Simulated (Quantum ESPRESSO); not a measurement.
# BaMn2As2: which magnetic order is lowest

Does BaMn2As2 prefer parallel or opposed moments, or none?

Program: Quantum ESPRESSO 7.5. Level of theory: PBEsol; plane waves with GBRV 1.5 PBEsol potentials, no spin-orbit coupling. Results are calculated unless marked as measured.

**What experiment says.**

For BaMn2As2, tetragonal ThCr2Si2-type (bulk crystal), “Pressure Induced Metallization of BaMn2As2” (2011, arxiv:1110.4969) quotes earlier work: moment (local ordered moment per Mn) about 3.88 μB [literature value quoted in the introduction, from another sample].

## (1) Starting point

The structure is tetragonal, space group I4/mmm (No. 139). Conventional cell: a = 4.264 Å, b = 4.264 Å, c = 13.381 Å, α = 90.00°, β = 90.00°, γ = 90.00°. Nearest to Ba lie 8 As at 3.54 Å. Mn has 4 As at 2.61 Å nearest. As has 4 Mn at 2.61 Å and 4 Ba at 3.54 Å nearest. Farther neighbours are not listed.

Structure file:

```cif
data_structure
_symmetry_space_group_name_H-M 'P 1'
_symmetry_Int_Tables_number 1
_cell_length_a 7.3384
_cell_length_b 7.3384
_cell_length_c 7.3384
_cell_angle_alpha 146.224
_cell_angle_beta 146.224
_cell_angle_gamma 48.515
_cell_volume 121.63
loop_
_atom_site_label
_atom_site_type_symbol
_atom_site_fract_x
_atom_site_fract_y
_atom_site_fract_z
_atom_site_occupancy
Ba1 Ba 0.00000 0.00000 0.00000 1
Mn2 Mn 0.75000 0.25000 0.50000 1
Mn3 Mn 0.25000 0.75000 0.50000 1
As4 As 0.63808 0.63808 0.00000 1
As5 As 0.36192 0.36192 0.00000 1
```

The cell comes from Materials Project 2023-11-01, a database of computed structures, and need not be the stable phase.

## (2) Run 1 (ferro ++)

The signs are those of the starting moments on the seeded atoms, the atoms that are given a moment.

Input file pw.in:

```
&CONTROL
  calculation = 'scf'
  prefix = 'pwscf'
  outdir = './tmp'
  pseudo_dir = './pseudo'
  disk_io = 'nowf'
/
&SYSTEM
  ibrav = 0
  nat = 5
  ntyp = 3
  ecutwfc = 40
  ecutrho = 280
  nbnd = 38
  occupations = 'smearing'
  smearing = 'fd'
  degauss = 0.00999582
  nspin = 2
  starting_magnetization(1) = 0
  starting_magnetization(2) = 0.2333
  starting_magnetization(3) = 0
/
&ELECTRONS
  conv_thr = 1d-08
  electron_maxstep = 150
  mixing_beta = 0.3
/
ATOMIC_SPECIES
Ba    137.3270 ba_pbesol_v1.uspp.F.UPF
Mn     54.9380 mn_pbesol_v1.5.uspp.F.UPF
As     74.9216 as_pbesol_v1.uspp.F.UPF
CELL_PARAMETERS bohr
  -4.0285932776    4.0285932776   12.6431852819
   4.0285932776   -4.0285932776   12.6431852819
   4.0285932776    4.0285932776  -12.6431852819
ATOMIC_POSITIONS crystal
Ba      0.0000000000    0.0000000000    0.0000000000
Mn      0.7500000000    0.2500000000    0.5000000000
Mn      0.2500000000    0.7500000000    0.5000000000
As      0.6380767200    0.6380767200    0.0000000000
As      0.3619232800    0.3619232800    0.0000000000
K_POINTS automatic
10 10 10 0 0 0
```

Started as:

```bash
$ OMP_NUM_THREADS=1 mpirun -n 4 pw.x -nk 4 -in pw.in > pw.out
```

Log:

```text
Program PWSCF v.7.5 starts

     Message from routine setup:
     using ibrav=0 with symmetry is DISCOURAGED, use correct ibrav instead

     K-points division:     npool     =       4
     Subspace diagonalization in iterative solution of the eigenvalue problem:

     G-vector sticks info
     --------------------
     sticks:   dense  smooth     PW     G-vecs:    dense   smooth      PW
     Sum        3205    1821    643                64911    28015    5807

     Using Slab Decomposition

     bravais-lattice index     =            0
     lattice parameter (alat)  =      13.8676  a.u.
     unit-cell volume          =     820.7735 (a.u.)^3
     number of atoms/cell      =            5
     number of atomic types    =            3
     number of electrons       =        50.00
     number of Kohn-Sham states=           38
     kinetic-energy cutoff     =      40.0000  Ry
     charge density cutoff     =     280.0000  Ry
     scf convergence threshold =      1.0E-08
     mixing beta               =       0.3000
     number of iterations used =            8  plain     mixing
     Exchange-correlation= SLA  PW   PSX  PSC
                           (   1   4  10   8   0   0   0)

     celldm(1)=  13.867561  celldm(2)=   0.000000  celldm(3)=   0.000000
     celldm(4)=   0.000000  celldm(5)=   0.000000  celldm(6)=   0.000000

     crystal axes: (cart. coord. in units of alat)
               a(1) = (  -0.290505   0.290505   0.911709 )
               a(2) = (   0.290505  -0.290505   0.911709 )
               a(3) = (   0.290505   0.290505  -0.911709 )

     reciprocal axes: (cart. coord. in units 2 pi/alat)
               b(1) = ( -0.000000  1.721142  0.548420 )
               b(2) = (  1.721142 -0.000000  0.548420 )
               b(3) = (  1.721142  1.721142  0.000000 )

     PseudoPot. # 1 for Ba read from file:
     ba_pbesol_v1.uspp.F.UPF
     Pseudo is Ultrasoft + core correction, Zval = 10.0
     Generated by new atomic code, or converted to UPF format
     Using radial grid of  907 points,  7 beta functions with:
                l(1) =   0
                l(2) =   0
                l(3) =   1
                l(4) =   1
                l(5) =   2
                l(6) =   2
                l(7) =   3
     Q(r) pseudized with  6 coefficients,  rinner =    1.700   1.700   1.700
                                                       1.700   1.700   1.700
                                                       1.700

     PseudoPot. # 2 for Mn read from file:
     mn_pbesol_v1.5.uspp.F.UPF
     Pseudo is Ultrasoft + core correction, Zval = 15.0
     Generated by new atomic code, or converted to UPF format
     Using radial grid of  859 points,  6 beta functions with:
                l(1) =   0
                l(2) =   0
                l(3) =   1
                l(4) =   1
                l(5) =   2
                l(6) =   2
     Q(r) pseudized with  8 coefficients,  rinner =    0.950   0.950   0.950
                                                       0.950   0.950

     PseudoPot. # 3 for As read from file:
     as_pbesol_v1.uspp.F.UPF
     Pseudo is Ultrasoft + core correction, Zval =  5.0
     Generated by new atomic code, or converted to UPF format
     Using radial grid of  875 points,  6 beta functions with:
                l(1) =   0
                l(2) =   0
                l(3) =   1
                l(4) =   1
                l(5) =   2
                l(6) =   2
     Q(r) pseudized with  8 coefficients,  rinner =    1.300   1.300   1.300
                                                       1.300   1.300

     atomic species   valence    mass     pseudopotential
     Ba               10.00   137.32700     Ba( 1.00)
     Mn               15.00    54.93800     Mn( 1.00)
     As                5.00    74.92160     As( 1.00)

     Starting magnetic structure
     atomic species   magnetization
     Ba              0.000
     Mn              0.233
     As              0.000

     16 Sym. Ops., with inversion, found

   Cartesian axes

     site n.     atom                  positions (alat units)
         1        Ba     tau(   1) = (   0.0000000   0.0000000   0.0000000  )
         2        Mn     tau(   2) = (   0.0000000   0.2905048   0.4558547  )
         3        Mn     tau(   3) = (   0.2905048   0.0000000   0.4558547  )
         4        As     tau(   4) = (  -0.0000000  -0.0000000   1.1634810  )
         5        As     tau(   5) = (  -0.0000000  -0.0000000   0.6599377  )

     number of k points=   102  Fermi-Dirac smearing, width (Ry)=  0.0100

     Number of k-points >= 100: set verbosity='high' to print them.

     Dense  grid:    64911 G-vectors     FFT dimensions: (  75,  75,  75)

     Smooth grid:    28015 G-vectors     FFT dimensions: (  60,  60,  60)

     Check: negative core charge=   -0.000019
     Generating pointlists ...
     new r_m :   0.1988 (alat units)  2.7563 (a.u.) for type    1
     new r_m :   0.1464 (alat units)  2.0309 (a.u.) for type    2
     new r_m :   0.1464 (alat units)  2.0309 (a.u.) for type    3

     Initial potential from superposition of free atoms

     starting charge      48.9856, renormalised to      50.0000

     negative rho (up, down):  4.925E-02 4.927E-02
     Starting wfcs are   47 randomized atomic wfcs

     Self-consistent Calculation

     iteration #  1     ecut=    40.00 Ry     beta= 0.30
     Davidson diagonalization with overlap
     ethr =  1.00E-02,  avg # of iterations =  2.9

     negative rho (up, down):  4.741E-02 4.746E-02

     total energy              =    -572.02597216 Ry
     estimated scf accuracy    <       1.47166346 Ry

     total magnetization       =     6.40 Bohr mag/cell
     absolute magnetization    =     6.67 Bohr mag/cell

     iteration #  2     ecut=    40.00 Ry     beta= 0.30
     Davidson diagonalization with overlap
     ethr =  2.94E-03,  avg # of iterations =  2.4

     negative rho (up, down):  4.704E-02 4.711E-02

     total energy              =    -572.07015381 Ry
     estimated scf accuracy    <       3.10953528 Ry

     total magnetization       =     4.89 Bohr mag/cell
     absolute magnetization    =     5.72 Bohr mag/cell

     iteration #  3     ecut=    40.00 Ry     beta= 0.30
     Davidson diagonalization with overlap
     ethr =  2.94E-03,  avg # of iterations =  1.5

     negative rho (up, down):  4.585E-02 4.603E-02

     total energy              =    -572.43042639 Ry
     estimated scf accuracy    <       0.09752263 Ry

     total magnetization       =     7.17 Bohr mag/cell
     absolute magnetization    =     7.46 Bohr mag/cell

     [... further iterations left out ...]

     iteration # 10     ecut=    40.00 Ry     beta= 0.30
     Davidson diagonalization with overlap
     ethr =  1.78E-08,  avg # of iterations =  4.5

     negative rho (up, down):  4.402E-02 4.466E-02

     total energy              =    -572.44879159 Ry
     estimated scf accuracy    <       0.00000188 Ry

     total magnetization       =     7.76 Bohr mag/cell
     absolute magnetization    =     8.15 Bohr mag/cell

     iteration # 11     ecut=    40.00 Ry     beta= 0.30
     Davidson diagonalization with overlap
     ethr =  3.75E-09,  avg # of iterations =  3.8

     negative rho (up, down):  4.402E-02 4.467E-02

     total energy              =    -572.44879387 Ry
     estimated scf accuracy    <       0.00000130 Ry

     total magnetization       =     7.75 Bohr mag/cell
     absolute magnetization    =     8.14 Bohr mag/cell

     iteration # 12     ecut=    40.00 Ry     beta= 0.30
     Davidson diagonalization with overlap
     ethr =  2.60E-09,  avg # of iterations =  2.3

     negative rho (up, down):  4.402E-02 4.467E-02

     total energy              =    -572.44879438 Ry
     estimated scf accuracy    <       0.00000005 Ry

     total magnetization       =     7.76 Bohr mag/cell
     absolute magnetization    =     8.14 Bohr mag/cell

     iteration # 13     ecut=    40.00 Ry     beta= 0.30
     Davidson diagonalization with overlap
     ethr =  9.97E-11,  avg # of iterations =  4.5

     negative rho (up, down):  4.402E-02 4.466E-02

     Magnetic moment per site  (integrated on atomic sphere of radius R)
     atom   1 (R=0.199)  charge=  8.0188  magn=  0.0460
     atom   2 (R=0.146)  charge= 13.3073  magn=  3.5979
     atom   3 (R=0.146)  charge= 13.3073  magn=  3.5979
     atom   4 (R=0.146)  charge=  3.0532  magn= -0.0650
     atom   5 (R=0.146)  charge=  3.0532  magn= -0.0650

     End of self-consistent calculation

     Number of k-points >= 100: set verbosity='high' to print the bands.

     the Fermi energy is     9.0471 ev

!    total energy              =    -572.44879445 Ry
     estimated scf accuracy    <          5.4E-09 Ry
     smearing contrib. (-TS)   =      -0.01954471 Ry
     internal energy E=F+TS    =    -572.42924974 Ry

     The total energy is F=E-TS. E is the sum of the following terms:
     one-electron contribution =    -374.30351049 Ry
     hartree contribution      =     203.60724821 Ry
     xc contribution           =    -142.85750323 Ry
     ewald contribution        =    -258.87548423 Ry

     total magnetization       =     7.75 Bohr mag/cell
     absolute magnetization    =     8.14 Bohr mag/cell

     convergence has been achieved in  13 iterations

=------------------------------------------------------------------------------=
   JOB DONE.
=------------------------------------------------------------------------------=
```

Elapsed: 5.8 min, on 4 MPI ranks of Intel Xeon Platinum 8259CL at 2.50GHz (Skylake/Cascade Lake), shared host; peak memory 1.3 GiB.

Spin moment in the atom's sphere by atom:

```
atom  spin moment in the atom's sphere (μB)
 Ba1                                   0.05
 Mn2                                   3.60
 Mn3                                   3.60
 As4                                  -0.07
 As5                                  -0.07
```

Read from the output:

| Item | Value |
| --- | --- |
| smearing term TS | 0.2659 eV |
| magnetization | 7.754 μB |
| absolute magnetization | 8.143 μB |
| final state | ferromagnetic |

## (3) Run 2 (antiferro +−)

pw.in, as its differences from that of step 2:

```diff
@@ -10,6 +10,6 @@
   nat = 5
-  ntyp = 3
+  ntyp = 4
   ecutwfc = 40
   ecutrho = 280
-  nbnd = 38
+  nbnd = 34
   occupations = 'smearing'
@@ -20,3 +20,4 @@
   starting_magnetization(2) = 0.2333
-  starting_magnetization(3) = 0
+  starting_magnetization(3) = -0.2333
+  starting_magnetization(4) = 0
 /
@@ -29,3 +30,4 @@
 Ba    137.3270 ba_pbesol_v1.uspp.F.UPF
-Mn     54.9380 mn_pbesol_v1.5.uspp.F.UPF
+Mn1    54.9380 mn_pbesol_v1.5.uspp.F.UPF
+Mn2    54.9380 mn_pbesol_v1.5.uspp.F.UPF
 As     74.9216 as_pbesol_v1.uspp.F.UPF
@@ -37,4 +39,4 @@
 Ba      0.0000000000    0.0000000000    0.0000000000
-Mn      0.7500000000    0.2500000000    0.5000000000
-Mn      0.2500000000    0.7500000000    0.5000000000
+Mn1     0.7500000000    0.2500000000    0.5000000000
+Mn2     0.2500000000    0.7500000000    0.5000000000
 As      0.6380767200    0.6380767200    0.0000000000
```

Log:

```text
[banner, memory and clock lines left out]
Program PWSCF v.7.5 starts

     Message from routine setup:
     using ibrav=0 with symmetry is DISCOURAGED, use correct ibrav instead

     bravais-lattice index     =            0
     lattice parameter (alat)  =      13.8676  a.u.
     unit-cell volume          =     820.7735 (a.u.)^3
     number of atoms/cell      =            5
     number of atomic types    =            4
     number of electrons       =        50.00
     number of Kohn-Sham states=           34
     kinetic-energy cutoff     =      40.0000  Ry
     charge density cutoff     =     280.0000  Ry
     scf convergence threshold =      1.0E-08
     mixing beta               =       0.3000
     number of iterations used =            8  plain     mixing
     Exchange-correlation= SLA  PW   PSX  PSC
                           (   1   4  10   8   0   0   0)

     celldm(1)=  13.867561  celldm(2)=   0.000000  celldm(3)=   0.000000
     celldm(4)=   0.000000  celldm(5)=   0.000000  celldm(6)=   0.000000

     crystal axes: (cart. coord. in units of alat)
               a(1) = (  -0.290505   0.290505   0.911709 )
               a(2) = (   0.290505  -0.290505   0.911709 )
               a(3) = (   0.290505   0.290505  -0.911709 )

     reciprocal axes: (cart. coord. in units 2 pi/alat)
               b(1) = ( -0.000000  1.721142  0.548420 )
               b(2) = (  1.721142 -0.000000  0.548420 )
               b(3) = (  1.721142  1.721142  0.000000 )

     PseudoPot. # 1 for Ba read from file:
     ba_pbesol_v1.uspp.F.UPF
     Pseudo is Ultrasoft + core correction, Zval = 10.0

     PseudoPot. # 2 for Mn read from file:
     mn_pbesol_v1.5.uspp.F.UPF
     Pseudo is Ultrasoft + core correction, Zval = 15.0

     PseudoPot. # 3 for Mn read from file:
     mn_pbesol_v1.5.uspp.F.UPF
     Pseudo is Ultrasoft + core correction, Zval = 15.0

     PseudoPot. # 4 for As read from file:
     as_pbesol_v1.uspp.F.UPF
     Pseudo is Ultrasoft + core correction, Zval =  5.0

     atomic species   valence    mass     pseudopotential
     Ba               10.00   137.32700     Ba( 1.00)
     Mn1              15.00    54.93800     Mn( 1.00)
     Mn2              15.00    54.93800     Mn( 1.00)
     As                5.00    74.92160     As( 1.00)

     Starting magnetic structure
     atomic species   magnetization
     Ba              0.000
     Mn1             0.233
     Mn2            -0.233
     As              0.000

      8 Sym. Ops. (no inversion) found

   Cartesian axes

     site n.     atom                  positions (alat units)
         1        Ba     tau(   1) = (   0.0000000   0.0000000   0.0000000  )
         2        Mn1    tau(   2) = (   0.0000000   0.2905048   0.4558547  )
         3        Mn2    tau(   3) = (   0.2905048   0.0000000   0.4558547  )
         4        As     tau(   4) = (  -0.0000000  -0.0000000   1.1634810  )
         5        As     tau(   5) = (  -0.0000000  -0.0000000   0.6599377  )

     number of k points=   102  Fermi-Dirac smearing, width (Ry)=  0.0100

     Number of k-points >= 100: set verbosity='high' to print them.

     Dense  grid:    64911 G-vectors     FFT dimensions: (  75,  75,  75)

     Smooth grid:    28015 G-vectors     FFT dimensions: (  60,  60,  60)

     Check: negative core charge=   -0.000019
     Generating pointlists ...
     new r_m :   0.1988 (alat units)  2.7563 (a.u.) for type    1
     new r_m :   0.1464 (alat units)  2.0309 (a.u.) for type    2
     new r_m :   0.1464 (alat units)  2.0309 (a.u.) for type    3
     new r_m :   0.1464 (alat units)  2.0309 (a.u.) for type    4

     Initial potential from superposition of free atoms

     starting charge      48.9856, renormalised to      50.0000

     negative rho (up, down):  4.926E-02 4.926E-02
     Starting wfcs are   47 randomized atomic wfcs

     Self-consistent Calculation

     iteration #  1     ecut=    40.00 Ry     beta= 0.30
     Davidson diagonalization with overlap
     ethr =  1.00E-02,  avg # of iterations =  2.0

     negative rho (up, down):  4.753E-02 4.753E-02

     total energy              =    -572.13667423 Ry
     estimated scf accuracy    <       1.35216678 Ry

     total magnetization       =     0.00 Bohr mag/cell
     absolute magnetization    =     7.36 Bohr mag/cell

     iteration #  2     ecut=    40.00 Ry     beta= 0.30
     Davidson diagonalization with overlap
     ethr =  2.70E-03,  avg # of iterations =  3.1

     negative rho (up, down):  4.713E-02 4.713E-02

     total energy              =    -572.20769193 Ry
     estimated scf accuracy    <       2.03236446 Ry

     total magnetization       =     0.00 Bohr mag/cell
     absolute magnetization    =     6.25 Bohr mag/cell

     [... further iterations left out ...]

     iteration # 15     ecut=    40.00 Ry     beta= 0.30
     Davidson diagonalization with overlap
     ethr =  5.71E-10,  avg # of iterations =  3.0

     negative rho (up, down):  4.445E-02 4.445E-02

     total energy              =    -572.49629192 Ry
     estimated scf accuracy    <       0.00000006 Ry

     total magnetization       =     0.00 Bohr mag/cell
     absolute magnetization    =     8.22 Bohr mag/cell

     iteration # 16     ecut=    40.00 Ry     beta= 0.30
     Davidson diagonalization with overlap
     ethr =  1.28E-10,  avg # of iterations =  2.0

     negative rho (up, down):  4.445E-02 4.445E-02

     Magnetic moment per site  (integrated on atomic sphere of radius R)
     atom   1 (R=0.199)  charge=  8.0017  magn=  0.0000
     atom   2 (R=0.146)  charge= 13.2958  magn=  3.6814
     atom   3 (R=0.146)  charge= 13.2958  magn= -3.6814
     atom   4 (R=0.146)  charge=  3.0720  magn= -0.0000
     atom   5 (R=0.146)  charge=  3.0720  magn= -0.0000

     End of self-consistent calculation

     Number of k-points >= 100: set verbosity='high' to print the bands.

     the Fermi energy is     9.0863 ev

!    total energy              =    -572.49629193 Ry
     estimated scf accuracy    <          2.4E-09 Ry
     smearing contrib. (-TS)   =      -0.00445261 Ry
     internal energy E=F+TS    =    -572.49183932 Ry

     The total energy is F=E-TS. E is the sum of the following terms:
     one-electron contribution =    -374.15994252 Ry
     hartree contribution      =     203.42166605 Ry
     xc contribution           =    -142.87807862 Ry
     ewald contribution        =    -258.87548423 Ry

     total magnetization       =     0.00 Bohr mag/cell
     absolute magnetization    =     8.22 Bohr mag/cell

     convergence has been achieved in  16 iterations
```

The job ended after 6.2 min (4 MPI ranks; peak memory 1.3 GiB).

Spin moment in the atom's sphere by atom:

```
atom  spin moment in the atom's sphere (μB)
 Ba1                                   0.00
 Mn2                                   3.68
 Mn3                                  -3.68
 As4                                   0.00
 As5                                   0.00
```

Read from the output:

```
smearing term TS       : 0.06058 eV
magnetization          : 0 μB
absolute magnetization : 8.225 μB
final state            : antiferromagnetic
```

(Part 1 of 2 ends here.)

[Logs and program files are shortened in this print: banners, set-up blocks, solver, clock and traceback lines can be left out without a mark of their own.]

[Logs are printed without paths, hosts, clocks, repeated set-up lines and the standing remarks that a program may print on its own settings, such as how far it seeks lower states.]

[Hosts, paths, dates, database ids (printed as entryN), source tags and the programs' standing remarks are cut or masked in the printed files.]

[Where a cell is said to come from a database of computed structures, the database is the Materials Project.]
